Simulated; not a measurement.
# Charge state 0 of V_O (site 2) in Sc2Si2O7 (C2/m)

Aim: the structure, spin and electronic states of V_O (site 2) in Sc2Si2O7 (C2/m) with charge 0. The model is a cell of 88 host atoms with 1 O taken out.

Main program and level: unnamed code; plane-wave PAW DFT, PBEsol; relaxation and single points of a defect supercell.

**1. Set-up**

The cell holds 87 atoms: 16 Sc, 16 Si and 55 O. Cell: a = 10.679 Å, b = 10.679 Å, c = 9.390 Å, α = 97.6°, β = 97.6°, γ = 105.3°. It derives from Sc2Si2O7 (space group C2/m). Nearest the centre at fractional (0.500, 0.500, 0.250): Si4 at 1.62 Å, Si69 at 1.62 Å, O76 at 2.55 Å, O10 at 2.55 Å, O8 at 2.63 Å, O72 at 2.63 Å, O5 at 2.63 Å, O73 at 2.63 Å.

As a file:

```xyz
87
Lattice="6.4794 -8.4892 -0.0015 6.4794 8.4892 -0.0015 -2.0569 0.0000 9.1623" Properties=species:S:1:pos:R:3 pbc="T T T"
Sc    3.2397    1.6168   -0.0007
Sc    3.2397   -1.6168   -0.0007
Si    1.0461    0.0000    1.8655
Si    4.4048    0.0000    2.7142
O     4.1369   -1.3483    3.6095
O     1.3140   -1.3483    0.9702
O     1.3140    1.3483    0.9702
O     4.1369    1.3483    3.6095
O    -0.5142    0.0000    2.2906
O     3.6212    0.0000    1.2753
O     1.8298    0.0000    3.3044
Sc    2.2112    1.6168    4.5804
Sc    2.2112   -1.6168    4.5804
Si    0.0176    0.0000    6.4466
Si    3.3764    0.0000    7.2953
O     3.1085   -1.3483    8.1906
O     0.2855   -1.3483    5.5514
O     0.2855    1.3483    5.5514
O     3.1085    1.3483    8.1906
O    -1.5427    0.0000    6.8717
O     2.5927    0.0000    5.8564
O     0.8013    0.0000    7.8855
Sc    6.4794    5.8614   -0.0015
Sc    6.4794    2.6279   -0.0015
Si    4.2858    4.2446    1.8647
Si    7.6445    4.2446    2.7135
O     7.3766    2.8964    3.6087
O     4.5537    2.8964    0.9695
O     4.5537    5.5929    0.9695
O     7.3766    5.5929    3.6087
O     2.7255    4.2446    2.2898
O     6.8609    4.2446    1.2745
O     5.0695    4.2446    3.3036
Sc    5.4509    5.8614    4.5797
Sc    5.4509    2.6279    4.5797
Si    3.2573    4.2446    6.4459
Si    6.6161    4.2446    7.2946
O     6.3482    2.8964    8.1899
O     3.5252    2.8964    5.5506
O     3.5252    5.5929    5.5506
O     6.3482    5.5929    8.1899
O     1.6970    4.2446    6.8710
O     5.8324    4.2446    5.8557
O     4.0410    4.2446    7.8848
Sc    6.4794   -2.6279   -0.0015
Sc    6.4794   -5.8614   -0.0015
Si    4.2858   -4.2446    1.8647
Si    7.6445   -4.2446    2.7135
O     7.3766   -5.5929    3.6087
O     4.5537   -5.5929    0.9695
O     4.5537   -2.8964    0.9695
O     7.3766   -2.8964    3.6087
O     2.7255   -4.2446    2.2898
O     6.8609   -4.2446    1.2745
O     5.0695   -4.2446    3.3036
Sc    5.4509   -2.6279    4.5797
Sc    5.4509   -5.8614    4.5797
Si    3.2573   -4.2446    6.4459
Si    6.6161   -4.2446    7.2946
O     6.3482   -5.5929    8.1899
O     3.5252   -5.5929    5.5506
O     3.5252   -2.8964    5.5506
O     6.3482   -2.8964    8.1899
O     1.6970   -4.2446    6.8710
O     5.8324   -4.2446    5.8557
O     4.0410   -4.2446    7.8848
Sc    9.7191    1.6168   -0.0022
Sc    9.7191   -1.6168   -0.0022
Si    7.5255    0.0000    1.8640
Si   10.8842    0.0000    2.7127
O    10.6164   -1.3483    3.6080
O     7.7934   -1.3483    0.9687
O     7.7934    1.3483    0.9687
O    10.6164    1.3483    3.6080
O    10.1006    0.0000    1.2738
O     8.3092    0.0000    3.3029
Sc    8.6906    1.6168    4.5789
Sc    8.6906   -1.6168    4.5789
Si    6.4970    0.0000    6.4451
Si    9.8558    0.0000    7.2939
O     9.5879   -1.3483    8.1891
O     6.7649   -1.3483    5.5499
O     6.7649    1.3483    5.5499
O     9.5879    1.3483    8.1891
O     4.9367    0.0000    6.8702
O     9.0721    0.0000    5.8550
O     7.2807    0.0000    7.8841
```

Known beforehand: the electronic dielectric constant, principal values (3.42, 3.63, 3.74), and the static one, principal values (9.15, 10.01, 12.25), computed on the host (DFPT, PBEsol).

The cell's shortest repeat is 9.4 Å.

**2. Geometry, PBEsol**

Random displacements of about 0.08 Å break the site symmetry at the start, so that the relaxation can reach a distorted minimum if there is one. Forces are taken at one point at (¼, ¼, ¼).

q0.relax/input.yaml reads:

```yaml
crystal:
  lattice:
    - [3.23970323, -4.24461095, -0.00073811]
    - [3.23970323, 4.24461095, -0.00073811]
    - [-1.02847496, 0.0, 4.58114321]
  atoms:
    - { symbol: Sc, position: [0.30955155, 0.69044845, 0.0] }
    - { symbol: Sc, position: [0.69044845, 0.30955155, 0.0] }
    - { symbol: Si, position: [0.22609823, 0.22609823, 0.40727972] }
    - { symbol: Si, position: [0.77390177, 0.77390177, 0.59272028] }
    - { symbol: O, position: [0.92239683, 0.60475754, 0.78813992] }
    - { symbol: O, position: [0.39524246, 0.07760317, 0.21186008] }
    - { symbol: O, position: [0.07760317, 0.39524246, 0.21186008] }
    - { symbol: O, position: [0.60475754, 0.92239683, 0.78813992] }
    - { symbol: O, position: [0.0, 0.0, 0.5] }
    - { symbol: O, position: [0.60309076, 0.60309076, 0.27857104] }
    - { symbol: O, position: [0.39690924, 0.39690924, 0.72142896] }
  supercell: [2, 2, 2]
  defects: [{ vacancy: 74 }]
basis:
  ecutwfc: 420
  xc_grid: 2
hamiltonian:
  xc: pbesol
kpoints:
  mp_grid: { grid: [1, 1, 1], shift: [0.25, 0.25, 0.25] }
scf:
  occupations: { method: fixed }
  max_iter: 80
output:
  forces: true
  charged_corrections:
    epsilon: [[3.73, 0.0, 0.05], [0.0, 3.63, 0.0], [0.05, 0.0, 3.43]]
    static_epsilon: [[12.14, 0.0, -0.56], [0.0, 10.01, 0.0], [-0.56, 0.0, 9.26]]
relax:
  f_tol: 0.02
  max_steps: 80
  random_displacement: { amplitude: 0.08, seed: 5301 }
checkpoint:
  write: "../q0.relax.run"
  compress: false
  write_wavefunctions: true
  write_every: 100000
```

Launch:

```sh
$ dft run input.yaml --threads 4 --pin off --max-ram 6594MiB --backend cpu --events-out ev --progress --plain --runs-dir out
```

Numbers of over 12 decimals in the logs are rounded to 6 here.

Output:

```text
[... repeated set-up lines and file paths are left out, and long positions are rounded to six places ...]
Engine: dft, aarch64-unknown-linux-gnu
Pseudopotentials: kind: paw
Pseudopotential: Sc, paw, valence charge 11, recommended cutoff 420 eV (normal), Sc.paw
Pseudopotential: Si, paw, valence charge 4, recommended cutoff 420 eV (normal), Si.paw
Pseudopotential: O, paw, valence charge 6, recommended cutoff 420 eV (normal), O.paw
Functional definition: PBEsol
  exchange = pbesol_x
  correlation = pbesol_c
Crystal: 87 atoms, lattice volume = 1007.894 Å³
Basis set: ecut = 420 eV, 19713 PW (Γ), exchange–correlation on 144×144×128 points (8 copies of the dense FFT grid, shifted against one another)
Bands: 372, of which v1, the nominal top of the filled ones, is band 285 counted from 1 (284 counted from 0)
Symmetry: 1 space group operations
k-points: 1
Non-local potential: Sc, projectors of the file, l = 0: 3, l = 1: 2, l = 2: 3, l = 3: 1
Non-local potential: Si, projectors of the file, l = 0: 2, l = 1: 2, l = 2: 2
Non-local potential: O, projectors of the file, l = 0: 2, l = 1: 2, l = 2: 1
PAW form: soft (Blöchl's): semilocal exchange-correlation on the pseudo side does not see the compensation charge
PAW frozen core: Sc, regenerated for the run's functional, and the local potential with it (the file was generated under x = pbe(κ = 0.804, μ = 0.219515), c = pbe(β = 0.066725))
PAW frozen core: Si, regenerated for the run's functional, and the local potential with it (the file was generated under x = pbe(κ = 0.804, μ = 0.219515), c = pbe(β = 0.066725))
PAW frozen core: O, regenerated for the run's functional, and the local potential with it (the file was generated under x = pbe(κ = 0.804, μ = 0.219515), c = pbe(β = 0.066725))
PAW one-centre angular grid: Sc, 590 points (default); XC on 64 Gauss nodes
PAW one-centre angular grid: Si, 110 points (default); XC on 64 Gauss nodes
PAW one-centre angular grid: O, 110 points (default); XC on 64 Gauss nodes
Initial density: superposition of atomic densities (neutral atoms: chi_scale 0, normalization atom), corrected by the library's trained network
Initial wavefunctions: pseudopotential atomic-orbital guess
Functional: x = pbesol(κ = 0.804, μ = 0.123457), c = pbesol(β = 0.046)
SCF iter   1: F=—  HF=-74704.394997 eV  |F-HF|=—  |Δ(HF+E_count)|=         —  Δρ=1.45e-2  dr2=1.84e0  ethr=1.77e-3  ⟨swp⟩=4.0  Hψ=1193  notcnv=0  defer=83
preconditioner: auto → Resta (q_TF=auto, 2.481 Å⁻¹)  ε∞=5.0  [insulator: Δε(μ)=2.439 eV  Ē_g=12.220 eV  n_scr=258 (ndim 8)  ℏωp=24.6 eV  f_vac=0.047  ε∞_Penn≈5.0]
SCF iter   2: F=—  HF=-74703.895950 eV  |F-HF|=—  |Δ(HF+E_count)|=   4.99e-1  Δρ=3.10e-3  dr2=9.82e-2  ethr=3.22e-4  ⟨swp⟩=2.0  Hψ=552  notcnv=0  defer=85
SCF iter   3: F=—  HF=-74703.880941 eV  |F-HF|=—  |Δ(HF+E_count)|=   1.50e-2  Δρ=1.42e-3  dr2=3.10e-2  ethr=1.72e-5  ⟨swp⟩=3.0  Hψ=452  notcnv=0  defer=85
SCF iter   4: F=—  HF=-74703.878631 eV  |F-HF|=—  |Δ(HF+E_count)|=   2.31e-3  Δρ=9.42e-4  dr2=1.14e-2  ethr=5.43e-6  ⟨swp⟩=2.0  Hψ=458  notcnv=0  defer=85
SCF iter   5: F=—  HF=-74703.876665 eV  |F-HF|=—  |Δ(HF+E_count)|=   1.97e-3  Δρ=2.29e-4  dr2=1.03e-3  ethr=2.01e-6  ⟨swp⟩=2.0  Hψ=512  notcnv=0  defer=85
SCF iter   6: F=—  HF=-74703.878301 eV  |F-HF|=—  |Δ(HF+E_count)|=   1.64e-3  Δρ=7.75e-5  dr2=9.12e-5  ethr=1.81e-7  ⟨swp⟩=3.0  Hψ=549  notcnv=0  defer=85
SCF iter   7: F=—  HF=-74703.878342 eV  |F-HF|=—  |Δ(HF+E_count)|=   4.08e-5  Δρ=6.23e-5  dr2=3.15e-5  ethr=1.60e-8  ⟨swp⟩=2.0  Hψ=509  notcnv=0  defer=85
SCF iter   8: F=-74703.878339 eV  HF=-74703.878338 eV  |F-HF|=6.36e-7  |Δ(HF+E_count)|=   3.69e-6  Δρ=1.04e-5  dr2=1.20e-6  ethr=1.75e-9  ⟨swp⟩=2.0  Hψ=1154  notcnv=0
SCF 1 converged in 8 iterations: F = -74703.878339 eV  dr2 = 1.20e-6
  greatest PAW one-centre occupation: 0.998 electrons in one spin orbital (limit 2), on the Sc atom at site 67 (counted from 0), in its partial waves of l = 0
relax step   1: F+E_penalty+E_count = -74703.87833911 eV  Δ(F+E_penalty+E_count) = +0.000e0 eV  max|allowed force component| = 8.886e0 eV/Å  Δτ_max = 0.0000 Å  (8 SCF iters, dr2 threshold 1.00e-5 eV, accepted)
[... the SCF cycles and remarks between the steps are left out from here to the last step ...]
relax step   2: F+E_penalty+E_count = -74708.89008958 eV  Δ(F+E_penalty+E_count) = -5.012e0 eV  max|allowed force component| = 4.877e0 eV/Å  Δτ_max = 0.1947 Å  (6 SCF iters, dr2 threshold 1.00e-4 eV, accepted)
relax step   3: F+E_penalty+E_count = -74711.60427195 eV  Δ(F+E_penalty+E_count) = -2.714e0 eV  max|allowed force component| = 1.823e0 eV/Å  Δτ_max = 0.1399 Å  (7 SCF iters, dr2 threshold 1.00e-4 eV, accepted)
relax step   4: F+E_penalty+E_count = -74711.83696612 eV  Δ(F+E_penalty+E_count) = -2.327e-1 eV  max|allowed force component| = 3.420e-1 eV/Å  Δτ_max = 0.1136 Å  (5 SCF iters, dr2 threshold 1.00e-4 eV, accepted)
relax step   5: F+E_penalty+E_count = -74711.88855897 eV  Δ(F+E_penalty+E_count) = -5.159e-2 eV  max|allowed force component| = 5.596e-1 eV/Å  Δτ_max = 0.0851 Å  (6 SCF iters, dr2 threshold 7.31e-6 eV, accepted)
relax step   6: F+E_penalty+E_count = -74711.90847133 eV  Δ(F+E_penalty+E_count) = -1.991e-2 eV  max|allowed force component| = 2.738e-1 eV/Å  Δτ_max = 0.0452 Å  (5 SCF iters, dr2 threshold 1.96e-5 eV, accepted)
relax step   7: F+E_penalty+E_count = -74711.91254562 eV  Δ(F+E_penalty+E_count) = -4.074e-3 eV  max|allowed force component| = 8.473e-3 eV/Å  Δτ_max = 0.0138 Å  (4 SCF iters, dr2 threshold 1.79e-5 eV, accepted)
iter 1 solved again at ethr=6.88e-10 eV; its pass at ethr=3.10e-3 eV (dr2=3.92e-6 eV) is discarded
SCF iter   1: F=—  HF=-74711.913471 eV  |F-HF|=—  |Δ(HF+E_count)|=         —  Δρ=2.08e-5  dr2=3.92e-6  ethr=6.88e-10  ⟨swp⟩=1.0  Hψ=833  notcnv=0  defer=83
SCF iter   2: F=—  HF=-74711.912546 eV  |F-HF|=—  |Δ(HF+E_count)|=   9.25e-4  Δρ=1.15e-5  dr2=1.46e-6  ethr=6.88e-10  ⟨swp⟩=2.0  Hψ=496  notcnv=0  defer=83
SCF iter   3: F=—  HF=-74711.912546 eV  |F-HF|=—  |Δ(HF+E_count)|=   5.54e-7  Δρ=8.00e-6  dr2=5.69e-7  ethr=2.56e-10  ⟨swp⟩=2.0  Hψ=496  notcnv=0  defer=83
SCF iter   4: F=-74711.912546 eV  HF=-74711.912546 eV  |F-HF|=5.31e-9  |Δ(HF+E_count)|=   8.57e-9  Δρ=1.32e-6  dr2=1.23e-8  ethr=1.75e-11  ⟨swp⟩=3.0  Hψ=1138  notcnv=0
SCF 8 converged in 4 iterations: F = -74711.912546 eV  dr2 = 1.23e-8
relax step   8: F+E_penalty+E_count = -74711.91254649 eV  Δ(F+E_penalty+E_count) = -8.682e-7 eV  max|allowed force component| = 8.718e-3 eV/Å  Δτ_max = 0.0000 Å  (4 SCF iters, accepted)
NSCF: frozen V_eff on 1 k-points
the band table was solved once a step of the walk had ended and its energy, with any forces and stress, was formed, with the checks that follow a solve (1556 applications of the Hamiltonian). They found nothing against the state; [...]
SCF converged after 4 iterations
Free energy (F): -74711.912546 eV
Harris-Foulkes:  -74711.912546 eV  (|F-HF|=5.31e-9)
Internal energy: -74711.912546 eV  (E = F + TS)
E sigma→0 (E₀):  -74711.912546 eV
Fermi energy:    6.812317 eV
--- Per-component energies (eV) ---
  E_band       = -3297.020083
  E_kinetic    = 14650.087651
  E_local      = -35972.765987  (includes V_loc(G=0)·N_el)
  E_nonlocal   = 4306.178410
  E_hartree    = 12800.847249
  E_xc         = -6597.224662
  E_vxc        = -8030.735611  (∫ρ·V_xc dr)
  E_paw        = -31279.222842  (= ΣΔE_a)
  E_vpaw       = -3851.617671  (= ΣTr[D̂ρ^β])
  E_aug_tail   = 0.138885  (compensation charges beyond the density's cutoff)
  E_ewald      = -32624.461457
  E_core_change = 4.510206  (= ΣΔE_core)
  E_smearing   = -0.000000  (= −TS)
  E_closure    = -0.000000  (closes the sum)
  Σ components = -74711.912546   (vs F -74711.912546, Δ=0.00e0)
--- Forces (eV/Å), atoms counted from 1 ---
  atom   1  Sc     0.00022582    -0.00486457     0.00160282
  atom   2  Sc    -0.00168106     0.00418229     0.00075392
  [... 1 atom left out ...]
  atom   4  Si     0.00345088    -0.00222201     0.00774812
  atom   5  O     -0.00668419    -0.00257509     0.00266090
  [... 2 atoms left out ...]
  atom   8  O     -0.00725066     0.00433528     0.00378562
  [... 1 atom left out ...]
  atom  10  O     -0.00251940     0.00110484     0.00251539
  [... 16 atoms left out ...]
  atom  27  O     -0.00064765    -0.00242492     0.00290996
  atom  28  O      0.00019573    -0.00177666    -0.00282201
  [... 40 atoms left out ...]
  atom  69  Si    -0.00357424    -0.00255798    -0.00871843
  [... 2 atoms left out ...]
  atom  72  O      0.00693704    -0.00318270    -0.00266734
  atom  73  O      0.00809121     0.00473190    -0.00389549
  [... 2 atoms left out ...]
  atom  76  O      0.00337107     0.00128522    -0.00308193
  [... 11 atoms left out ...]
  max |Σ_I F_I| component: 2.15e-5 eV/Å
--- Band table (eV) ---
  k-point 0: bands = ["-41.1962", "-41.1955", "-41.1790", "-41.1783", [... 364 left out ...] "13.7054", "13.8487", "13.8627", "14.3857"]
--- Relaxed structure (8 steps of the walk, 8 accepted, 0 SCFs on fresh bases) ---
  F+E_penalty+E_count = -74711.91254649 eV   max|allowed force component| = 8.718e-3 eV/Å
  atoms:
    - { symbol: Sc, position: [0.158202, 0.347159, 0.001655] }
    - { symbol: Sc, position: [0.347702, 0.157703, 0.001700] }
    [... 1 atom left out ...]
    - { symbol: Si, position: [0.412696, 0.412162, 0.288505] }
    - { symbol: O, position: [0.474045, 0.317995, 0.388889] }
    [... 2 atoms left out ...]
    - { symbol: O, position: [0.318514, 0.473511, 0.388843] }
    [... 1 atom left out ...]
    - { symbol: O, position: [0.318559, 0.318020, 0.136851] }
    [... 16 atoms left out ...]
    - { symbol: O, position: [0.460443, 0.804138, 0.395764] }
    - { symbol: O, position: [0.196737, 0.540390, 0.105591] }
    [... 40 atoms left out ...]
    - { symbol: Si, position: [0.588635, 0.588105, 0.212846] }
    [... 2 atoms left out ...]
    - { symbol: O, position: [0.682826, 0.526785, 0.112462] }
    - { symbol: O, position: [0.527303, 0.682300, 0.112506] }
    [... 2 atoms left out ...]
    - { symbol: O, position: [0.682760, 0.682213, 0.364518] }
    [... 11 atoms left out ...]
```

Wall time 2.2 min (4 threads of Arm Neoverse V2, shared host); peak memory 2.2 GiB.

Step by step:

```csv
step,energy less that of the first step (eV),largest force component (eV/Å)
1,0.0000,8.8858
2,-5.0118,4.8768
3,-7.7259,1.8226
4,-7.9586,0.3420
5,-8.0102,0.5596
6,-8.0301,0.2738
7,-8.0342,0.0085
8,-8.0342,0.0087
```

The atoms that moved most (Å, from the sites as typed, ahead of the random displacement, the mean shift of all atoms taken out):

```csv
atom,dx,dy,dz,length
Si4,0.343,0.000,-0.078,0.351
Si69,-0.343,0.000,0.078,0.351
O76,-0.219,0.000,0.029,0.220
O10,0.218,0.000,-0.029,0.220
O8,0.191,-0.028,-0.054,0.201
O5,0.191,0.028,-0.054,0.201
O73,-0.191,-0.028,0.054,0.201
O72,-0.191,0.028,0.054,0.200
```

The largest force component ends at 0.0087 eV/Å, within the tolerance of 0.02 eV/Å. The energy fell by 8.03 eV, counted from the randomly displaced start.

The atoms nearest to the centre after the run:

```csv
atom,distance (Å)
Si4,1.264
Si69,1.268
O10,2.361
O76,2.374
O73,2.452
O8,2.453
O72,2.457
O5,2.458
```

Among the atoms that came to bonding distance: Si69–Si4 2.53 Å (from 3.23).

[end of part 1 of 2]

[Logs are printed without paths, hosts, clocks, repeated set-up lines and the standing remarks that a program may print on its own settings, such as how far it seeks lower states.]

[Hosts, paths, dates, database ids (printed as entryN), source tags and the programs' standing remarks are cut or masked in the printed files.]

[A defect's name tells the site on which it was built; relaxed atoms can leave that site.]

[For some hosts the program warned that the k-mesh of the response run may be too coarse for force constants and the static dielectric constant; such warnings are not shown here.]
